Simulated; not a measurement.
# Si_Al (+1) in a 80-atom cell of Al2O3 (R-3c), part 2 of 2

One charge state (+1) of a substitutional impurity in Al2O3 (R-3c), run in a cell of 80 host atoms with 1 Al taken out and 1 Si put in.

Plane-wave PAW DFT, PBEsol; relaxation and single points of a defect supercell at fixed charge in a uniform background.

So far: The starting structure; Relaxation, PBEsol.

### Step 3. Single point

Level of this step: plane-wave PAW DFT, PBEsol; single point of a charged defect supercell on the structure relaxed with PBEsol; PAW set soft_1.

The relaxed structure is kept and the sampling changed to a 2×2×2 shifted mesh. This run also reports how far each state near the gap is spread.

The sampling is now a 2×2×2 shifted mesh.

qp1.point/input.yaml

```yaml
crystal:
  checkpoint: "../qp1.relax.run"
  host: checkpoint
total_charge: 1
basis:
  ecutwfc: 420
  xc_grid: 2
hamiltonian:
  xc: pbesol
  pseudopotentials: { kind: paw, paw: { folder: soft_1 }, xc_functional: pbe }
kpoints:
  mp_grid: { grid: [2, 2, 2], shift: [0.5, 0.5, 0.5] }
scf:
  occupations: { method: fermi_dirac, width: 0.01 }
  max_iter: 60
output:
  forces: true
  eigenvalues: true
  charged_corrections:
    epsilon: [3.29, 3.29, 3.26]
    static_epsilon: [9.66, 9.66, 11.75]
    defect_position: [0.426023, 0.426023, 0.426023]
  eigenstates: { localisation: true }
  populations: true
  band_densities: [{ bands: [v1, v1] }, { bands: [c1, c1] }]
  write_density: true
  write_potential: true
  volumetric_format: npy
  elf: true
checkpoint:
  read: "../qp1.relax.run"
  write: "../qp1.point.run"
  compress: false
  write_wavefunctions: false
  write_every: 100000
```

On the command line:

```console
$ dft run input.yaml --threads 4 --pin off --max-ram 7536MiB --backend cpu --events-out ev --progress --plain --runs-dir out
```

Numbers of over 12 decimals in the logs are rounded to 6 here.

The log of the run:

```text
[...]
Warning: the atoms were moved onto the symmetric positions of the space group found under crystal.symmetry.tolerance 1.0e-5 (fractional; [...]
Warning: checkpoint.read: the run can stay near the saved state's solution: 27 site(s) moved relative to the saved geometry (max |Δs| = 3.153e-6 fractional); [...]
crystal.checkpoint: the structure is that of <dir>, a `relax` run, at its step 5: its result, under pbesol at a charge of 1 e; 80 atoms read, 0 with a starting moment; crystal.structure_sha256 for this input is
[...]
Crystal: 80 atoms, lattice volume = 684.717 Å³
Basis set: ecut = 420 eV, 13355 PW (Γ), exchange–correlation on 144×144×144 points (8 copies of the dense FFT grid, shifted against one another)
Bands: 272, of which v1, the nominal top of the filled ones, is band 192 counted from 1 (191 counted from 0)
Symmetry: 3 space group operations
[...]
k-points: 2 of 8 (time reversal used)
[...]
iter 1 solved again at ethr=2.37e-7 eV; its pass at ethr=3.10e-3 eV (dr2=9.10e-4 eV) is discarded
[...]
SCF iter   6: F=-43937.082693 eV  HF=-43937.082693 eV  |F-HF|=2.11e-9  |Δ(HF+E_count)|=   3.52e-8  Δρ=1.17e-6  dr2=7.38e-9  ethr=2.60e-11  ⟨swp⟩=7.5  Hψ=2785  notcnv=0
SCF 1 converged in 6 iterations: F = -43937.082693 eV  dr2 = 7.38e-9
[...]
SCF converged after 6 iterations
Free energy (F): -43937.082693 eV
[...]
Internal energy: -43937.082693 eV  (E = F + TS)
E sigma→0 (E₀):  -43937.082693 eV
Fermi energy:    10.623841 eV
[...]
--- Forces (eV/Å), atoms counted from 1 ---
  atom   1  Al    -0.00000000    -0.00000000     0.00355813
  atom   2  Si    -0.00000000     0.00000000    -0.00882071
  [... 15 atoms left out ...]
  atom  18  O     -0.00566241     0.00879356    -0.00199011
  [... 1 atom left out ...]
  atom  20  O     -0.01250398    -0.00274100     0.00623610
  [... 4 atoms left out ...]
  atom  25  O      0.01044665     0.00050701    -0.00199011
  atom  26  O      0.00387822     0.01219926     0.00623610
  [... 20 atoms left out ...]
  atom  47  O     -0.00478424    -0.00930057    -0.00199011
  [... 1 atom left out ...]
  atom  49  O      0.00862576    -0.00945827     0.00623610
  [... 3 atoms left out ...]
  atom  53  Al    -0.00013412    -0.00038076     0.00513584
  [... 9 atoms left out ...]
  atom  63  Al     0.00039681     0.00007423     0.00513584
  [... 17 atoms left out ...]
  max |Σ_I F_I| component: 5.17e-7 eV/Å
[...]
F Makov-Payne    = n/a  (the rows are of the electrons' constant alone; dft place-levels tells what screens the charge)
[...]
--- Band table (eV) ---
[...]
--- Löwdin populations: 80 sites ---
  site symbol       q [e]
     0     Al      1.7316
     1     Si      2.4413
  [... 15 atoms left out ...]
    17      O      6.7256
  [... 1 atom left out ...]
    19      O      6.7111
  [... 4 atoms left out ...]
    24      O      6.7256
    25      O      6.7111
  [... 20 atoms left out ...]
    46      O      6.7256
  [... 1 atom left out ...]
    48      O      6.7111
  [... 3 atoms left out ...]
    52     Al      1.7402
  [... 9 atoms left out ...]
    62     Al      1.7402
  [... 17 atoms left out ...]
  spilling = 0.007947 (of n_electrons = 384.000000)
--- Band densities, each state counted as filled ---
  window                                       electrons  max residual (eV)  cut levels
  bands: [v1, v1]                               2.000000             2.0e-9           0
  bands: [c1, c1]                               2.000000             2.6e-4           0
```

It took 60 s on 4 threads of Arm Neoverse N1, shared host; peak memory 2.1 GiB.

Under PBEsol at a 2×2×2 shifted mesh the largest force component on this structure is 0.01 eV/Å.

From eigenstates.tsv, first k-point; energies on the run's zero. The participation number counts the atoms that a state is spread over, of 80; bands count from 0.

```csv
spin,band,energy (eV),occupation,participation,largest share on,share
both,186,7.267,2.00,33.0,O36,0.07
both,187,7.286,2.00,31.9,O19,0.06
both,188,7.314,2.00,43.1,O36,0.03
both,189,7.334,2.00,32.4,O19,0.05
both,190,7.484,2.00,46.7,O36,0.03
both,191,7.490,2.00,46.9,O37,0.03
both,192,13.753,0.00,75.4,Si2,0.03
both,193,15.212,0.00,61.3,Si2,0.06
both,194,15.812,0.00,17.6,Si2,0.20
both,195,16.305,0.00,61.5,Si2,0.04
both,196,16.481,0.00,62.2,Al1,0.02
```

Under PBEsol at the first k-point of a 2×2×2 shifted mesh, the highest filled state is spread over 47 of 80 atoms, and the lowest empty one, 6.26 eV above it, is spread over 75 of 80 atoms.

Valence electrons by atom (Löwdin), nearest atoms first, with the excess over far atoms of the same element, which can also hold differences between inequivalent host sites (the log counts sites from 0):

```csv
atom,distance from the centre (Å),electrons,excess
Si2,0.05,2.441,-
O26,1.75,6.711,-0.058
O49,1.75,6.711,-0.058
O20,1.75,6.711,-0.058
O47,1.91,6.726,-0.043
O25,1.91,6.726,-0.043
O18,1.91,6.726,-0.043
Al1,2.71,1.732,-0.007
```

Smooth density of the highest filled band in the ac plane at fractional y = 0.426, through the centre, with atoms of Si and O and Al within 0.45 Å of it.

Ten steps, logarithmic in the rise over the least value, from '_' (0.00 × 1e-2 Å⁻³) to '@' (4.86 × 1e-2 Å⁻³), each cell a mean:
```
..::......----::....________..::::..__::====::..__________
..::::....--++++==::..______..::::::__..==++++==::________
__..::..__..==++++==::________..::::..__--++**++--..______
..____..____..--==--::__......____..______--====--........
--..__________..::::__..------..__________..::::..__::----
==--..________________::==**++::..____..::::....__..--++++
**----..__..::::::..__..==####==--..__::==++==--..__--**%%
%%##==::__..--++**==..__::++####**==....==##%%##++::..==##
****++--..__--**%%##++::__::==****++::__--**%%@@%%++::..==
::----::..__..--++##**--..__..::----::____::++##%%**==....
__......________..::----..________..________..::==++==::__
____________________......____________....______..::::..__
......____..::::..____________..______::----::..__________
..::::..__..--==--..__________....____..--++==--..________
__......____::----::..__________....____::==++++--..______
..____________..::::..____..______________::====--....::::
--..__________________..::::..____________....::..__::====
==--..____......______..--++--..________........__..--++**
**--::....::====--..____--++**--::..__..--====::..__--**%%
%%##++::__::++####++--....--++**==::__..--**####==....==##
**##++--....==##%%%%**--....::==--::..__::++%%@@##==....==
::====--..__..--++##**==::____......______::==**##++::__..
__......________..--====::__________________..::--==::..__
..______......______..::..__....______..::..______......__
```
Columns run along a (10.3 Å), rows up along c (10.3 Å). Atoms in or near the plane, at fractional coordinates: Si at (0.42, 0.42), O at (0.03, 0.22), O at (0.28, 0.12), Al at (0.43, 0.93), O at (0.03, 0.72), O at (0.29, 0.61), Al at (0.93, 0.43), O at (0.53, 0.23), O at (0.78, 0.13), Al at (0.93, 0.93), O at (0.53, 0.72), O at (0.78, 0.63).

Smooth density of the lowest empty band in the ac plane at fractional y = 0.426, through the centre, with atoms of Si and O and Al within 0.45 Å of it.

Ten steps, logarithmic in the rise over the least value, from '_' (0.02 × 1e-2 Å⁻³) to '@' (4.23 × 1e-2 Å⁻³), each cell a mean:
```
==----::::..__..--====----======--------..__..----------==
==--::::::..______::==--::--====--::::::..____..----::::--
====----==--::....__----------==--::::--::....__::--------
========++++++==::..::------======------==--::::::::------
--====++++******++==--::..::::--====----====------::....::
--..--==++++******++++--__----..::------::::--------....--
##++..--====--====++++==..==****::..--::__..::..::--::..++
****==..--::..==**++::--::..++**++..::::__==****::::::..--
::--::..----..**@@@@##::::::..----..::--::::**##**....::..
::::..::----::--##@@%%==..----::..::--==--::::++++::..----
========----======++++--======--------====--::::::..::--==
========--::::==**##########++==----------------------====
====--==--..__..++%%@@%%%%%%##++--::--::..__..--==----====
====------::..::::**%%@@%%%%%%**--..::::..____..------::--
====----====--::::--##@@@@%%@@%%++::::----::..__::--------
==========++++--::..==##%%%%%%%%##==----==----::::--------
----========++++==------==++******++==--======----::....::
--..::----------====--::::**##++--==----::::----==--..::==
##++..::--..__::::::==--..**@@%%++..::::__::::::----::::++
****--..--..::**##++::----::++**++..::::__==****::::::..--
::--::..----..++##%%==..--==--::::::--==::--**##++..::::..
::....::--==--::==**==..--========++++++==::::++++::..----
--------========--::....--==++++++++++++====--::....::----
----------------====----==========++====--------------====
```
Columns run along a (10.3 Å), rows up along c (10.3 Å). Atoms in or near the plane, at fractional coordinates: Si at (0.42, 0.42), O at (0.03, 0.22), O at (0.28, 0.12), Al at (0.43, 0.93), O at (0.03, 0.72), O at (0.29, 0.61), Al at (0.93, 0.43), O at (0.53, 0.23), O at (0.78, 0.13), Al at (0.93, 0.93), O at (0.53, 0.72), O at (0.78, 0.63).

Electrostatic potential energy in the ac plane at fractional y = 0.426, through the centre, with atoms of Si and O and Al within 0.45 Å of it. With pseudopotentials it is smooth inside the atoms' cores, unlike the true potential.

Ten even steps from '0' (-25 eV) to '9' (14 eV), each cell a mean:
```
89999999865775699999999746865
58999988875799579999988866997
47999987887578558999887885687
47899876678755458999866788655
78899875567887778999865568887
58999986556885478999976557873
03899997767884016999976678871
10589983148898302789940168996
75788984004999966788971018999
99988898301799999888997327999
99999999855789999999999867899
99999999862247999999998755568
89999998850002699999999746865
58999988871162279999988866997
47999887786111058999887885687
57899876678631158999866788655
78999875568886678999865568887
58999986557883268999975557873
03899986667884005899976667871
10589972048998302789950168996
75788984005999977888971018999
99988898524899999888997327999
99999999876789999999999867899
99999999865557999999998755568
```
Columns run along a (10.3 Å; values clipped at the 3rd and 97th percentile), rows up along c (10.3 Å). Atoms in or near the plane, at fractional coordinates: Si at (0.42, 0.42), O at (0.03, 0.22), O at (0.28, 0.12), Al at (0.43, 0.93), O at (0.03, 0.72), O at (0.29, 0.61), Al at (0.93, 0.43), O at (0.53, 0.23), O at (0.78, 0.13), Al at (0.93, 0.93), O at (0.53, 0.72), O at (0.78, 0.63).

From the caveats of place-levels on the PBEsol run of this state at a 2×2×2 shifted mesh, each cut to its opening words:

- charge +1: it parts from the run at its places by a charge that spreads by about 2.8 Å along one vector (1.4 Å or more is wide), by its potential at epsilon [3.29, 3.29, [...]

### Step 4. Results

```
charge                                                                 : +1
total moment                                                           : none, the run has no spin polarisation
energy gained in the first finished relaxation of this state as set up : 2.50 eV, from the randomly displaced start
largest displacement from the ideal sites                              : 0.12 Å
neighbours of Si2                                                      : O 1.77, O 1.77, O 1.77, O 1.88, O 1.88, O 1.88 Å
move of Si2 off its site                                               : 0.05 Å
highest filled state at the first k-point                              : spread over 47 of 80 atoms
lowest empty state at the first k-point                                : 6.26 eV above it, spread over 75 of 80 atoms
```

What this shows: At charge +1 the cell relaxes by 2.50 eV from its start (a figure that depends in part on that start) in its first finished relaxation; after the last one (PBEsol) atoms stand up to 0.12 Å from the ideal sites; at the first k-point the highest filled state is spread over 47 of 80 atoms and the lowest empty one lies 6.26 eV above it. place-levels (PBEsol) holds charge +1 at 0 μB, and puts (+1/0) at 6.05 eV (with band filling) (no change of the lowest state) above the valence top, with a gap of 6.04 eV. The energy fell by 2.502 eV from the randomly displaced start; against the sites as typed, O49 ends farthest off, by 0.12 Å, once the mean shift is taken out. Against a neutral run at the same places, place-levels reads the difference in charge as wide (2.76 Å where it is widest against the cell, wide from 1.36 Å); the carrier so read can be that of either run. Keep in mind: PBEsol makes the gap too small and tends to spread out bound carriers.

[Logs are printed without paths, hosts, clocks, repeated set-up lines and the standing remarks that a program may print on its own settings, such as how far it seeks lower states.]

[Hosts, paths, dates, database ids (printed as entryN), source tags and the programs' standing remarks are cut or masked in the printed files.]

[A defect's name tells the site on which it was built; relaxed atoms can leave that site.]

[For some hosts the program warned that the k-mesh of the response run may be too coarse for force constants and the static dielectric constant; such warnings are not shown here.]
